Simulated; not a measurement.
# SiC (Moissanite 3C, F-43m): modes against biaxial strain in the (001) plane, part 3 of 3

Wanted: the shifts of the zone-centre modes of SiC (Moissanite 3C, F-43m) with strain.

DFT PBE, scalar-relativistic, plane waves, PAW; PAW set soft_1.

So far, highest optical mode at the zone centre (no LO-TO term) (cm⁻¹): step 4 (zone-centre response at rest) 775; step 6 (strain 4 %) 728.

## (8) Zone-centre modes of the member: biaxial strain of -4 % in the (001) plane

The zone-centre modes follow for biaxial strain of -4 % in the (001) plane, with the response to a field.

The input, input.yaml:

```yaml
crystal:
  lattice:
    - [0.0, 2.1022621204, 2.2457405111]
    - [2.1022621204, 0.0, 2.2457405111]
    - [2.1022621204, 2.1022621204, 0.0]
  atoms:
    - { symbol: C, position: [0.75, 0.75, 0.75] }
    - { symbol: Si, position: [0.0, 0.0, 0.0] }
kpoints:
  mp_grid: { grid: [12, 12, 12] }
hamiltonian:
  xc: pbe
  pseudopotentials: { kind: paw, paw: { folder: soft_1 } }
scf:
  occupations: { method: fixed }
output:
  eigenvalues: true
phonons:
  method: dfpt
  dielectric: true
  rigid_motions: translations
```

Launch:

```sh
$ dft run input.yaml --threads 4 --pin off --max-ram 10240MiB --backend cpu --events-out ev --progress --plain --runs-dir out
```

Numbers of over 12 decimals in the logs are rounded to 6 here.

The log of the run:

```text
[...]
Crystal: 2 atoms, lattice volume = 19.850 Å³
Basis set: ecut = 420 eV, 371 PW (Γ), exchange–correlation on 48×48×48 points (8 copies of the dense FFT grid, shifted against one another)
Bands: 8, of which v1, the nominal top of the filled ones, is band 4 counted from 1 (3 counted from 0)
Symmetry: 8 space group operations
k-points: 868 of 1728 (irreducible under 1 space group operation, time reversal used)
[...]
optical modes at Γ + LO–TO along q̂ = [1.0000, 0.0000, 0.0000]:
      ω (cm⁻¹)  modes    IR ((D/Å)²/amu)
[...]
optical modes at Γ + LO–TO along q̂ = [0.0000, 1.0000, 0.0000]:
      ω (cm⁻¹)  modes    IR ((D/Å)²/amu)
[...]
832.25      1            22.2506
        990.84      1            20.2247
  optical modes at Γ + LO–TO along q̂ = [0.0000, 0.0000, 1.0000]:
      ω (cm⁻¹)  modes    IR ((D/Å)²/amu)
        814.35      2            40.4494
       1014.36      1            22.2506
[key lines of the parts left out:]
SCF converged after 8 iterations
Free energy (F): -887.065801 eV
Fermi energy:    10.205995 eV
```

Elapsed: 33 s, on 4 threads of Arm Neoverse V1, shared host; peak memory 0.92 GiB; 2 min of CPU time.

This step gave:

- sum-rule residual before enforcement: 1.26e-4 eV/Å²
- miss of the charge sum rule: 6.28e-4 e
- estimated error of the dielectric tensor: 0.01987
- estimated error of the Born charges: 0.009836 e
- highest optical mode at the zone centre (no LO-TO term): 832.2 cm⁻¹
- lowest optical zone-centre mode: 814.4 cm⁻¹
- mean high-frequency dielectric constant: 6.917
- largest Born charge (third of the trace): -2.760 e
- mean static dielectric constant: 10.25
- top of the zone-centre spectrum with the field: 1014 cm⁻¹

Without the LO-TO term. Patterns of degenerate modes are one choice out of their space. The modes at Γ (shares of kinetic energy by element, %):

```
mode  frequency (cm⁻¹)  symmetry  C %  Si %
   1               0.0  acoustic   30    70
   2               0.0  acoustic   30    70
   3               0.0  acoustic   30    70
   4             814.4         E   70    30
   5             814.4         E   70    30
   6             832.2        B2   70    30
```

Transverse modes. Infrared lines, with heights relative to the strongest:

```
position (cm⁻¹)  label  relative intensity
            814      E                 100
            832     B2                  55
```

Without the LO-TO term the lowest optical mode is real, 814 cm⁻¹, and the highest lies at 832.2 cm⁻¹.

For the highest optical mode at the zone centre (no LO-TO term), step 4 gave 775 cm⁻¹; this run, with strain -4 %, gives 832 cm⁻¹ (+7 %).

## (9) The series together

The members are set side by side, also those not shown above.

Stress is positive in compression; energies are extrapolated to zero smearing, and E0 is that at rest; the axis is the normal of the plane; the edges not held and the atoms are relaxed in each cell. State of the crystal along the series:

| strain (%) | in-plane stress (GPa) | free strain along [001] (%) | E - E0 (meV/atom) | gap on mesh (eV) | ε∞ along the axis | ε∞ across the axis, mean | ε0 along the axis | ε0 across the axis, mean | largest Born charge in size, a third of the trace (e) | top mode with the field, highest of q along x, y and z (cm⁻¹) |
| --- | --- | --- | --- | --- | --- | --- | --- | --- | --- | --- |
| -4 | 19.61 | 2.552 | 48.57 | 0.958 | 7.109 | 6.821 | 10.56 | 10.1 | 2.76 | 1014 |
| -3 | 14.2 | 1.934 | 26.76 | 1.068 | 7.069 | 6.854 | 10.5 | 10.14 | 2.743 | 996.1 |
| -2 | 9.136 | 1.303 | 11.65 | 1.172 | 7.038 | 6.894 | 10.46 | 10.2 | 2.727 | 978.3 |
| -1 | 4.412 | 0.6584 | 2.849 | 1.274 | 7.015 | 6.943 | 10.42 | 10.28 | 2.714 | 960.9 |
| 0 | -1.62e-4 | 0 | 0 | 1.373 | 7.001 | 7.001 | 10.39 | 10.39 | 2.702 | 943.9 |
| 1 | -4.121 | -0.6732 | 2.735 | 1.214 | 6.995 | 7.068 | 10.37 | 10.52 | 2.693 | 931.8 |
| 2 | -7.972 | -1.361 | 10.73 | 1.063 | 6.997 | 7.144 | 10.36 | 10.67 | 2.687 | 919.5 |
| 3 | -11.57 | -2.065 | 23.66 | 0.9193 | 7.009 | 7.231 | 10.36 | 10.85 | 2.682 | 907.1 |
| 4 | -14.94 | -2.783 | 41.23 | 0.7826 | 7.029 | 7.328 | 10.37 | 11.06 | 2.68 | 894.5 |

Without the LO-TO term; optical modes are counted from below at rest and tracked from member to member by their patterns, and modes that stay within 0.3 cm⁻¹ of each other stand once; labels, where given, are those at rest; the edges not held and the atoms are relaxed in each cell. Optical modes along the series:

```csv
strain (%),"optical mode 1 T2, singlet (cm⁻¹)","optical mode 2 T2, doublet (cm⁻¹)"
-4,832.2,814.4
-3,817.2,805.2
-2,802.7,795.6
-1,788.6,785.5
0,774.9,774.9
1,761.7,763.9
2,748.9,752.4
3,736.5,740.5
4,724.6,728.1
```

Value and slope at zero strain of a cubic (a lower polynomial where under five rows exist) through the rows within 2 % of rest. Slopes at rest:

| mode | frequency (cm⁻¹) | shift per percent of strain (cm⁻¹) | shift per GPa of compressive stress (cm⁻¹) |
| --- | --- | --- | --- |
| optical mode 1 T2, singlet | 774.9 | -13.43 | 3.15 |
| optical mode 2 T2, doublet | 774.9 | -10.8 | 2.53 |

## (10) What came out

```yaml
members: 9
highest_optical_mode_at_the_zone_centre_no_lo_to_term_at_rest: 774.9 cm⁻¹
biaxial_modulus_in_the_001_plane: 426 GPa
optical_mode_1_t2_singlet_shift_per_percent: -13.43 cm⁻¹
optical_mode_2_t2_doublet_shift_per_percent: -10.80 cm⁻¹
```

What this shows: The stress changes by 4.26 GPa for each percent, a biaxial modulus of 426 GPa in the (001) plane. For each percent the free edge responds with -0.67 %. The strain lowers the symmetry: the level at 774.9 cm⁻¹ splits, into 832.2 and 814.4 cm⁻¹ at -4 %. The fastest shift in the table of slopes is -13.4 cm⁻¹ for each percent (optical mode 1 T2, singlet), or 3.1 cm⁻¹ for each GPa of compressive stress. For small strain, the measured shift of a line that Raman or infrared light can see, divided by its slope, estimates the stress, if the state of stress is of this kind. For infrared-active modes these slopes hold for the transverse lines; longitudinal ones carry the field and shift otherwise. These are harmonic frequencies at zero temperature: anharmonic shifts, linewidths and thermal expansion are left out. Only the zone centre was solved, so an instability at another wavevector cannot show here.

[Logs are printed without paths, hosts, clocks, repeated set-up lines and the standing remarks that a program may print on its own settings, such as how far it seeks lower states.]

[Hosts, paths, dates, database ids (printed as entryN), source tags and the programs' standing remarks are cut or masked in the printed files.]
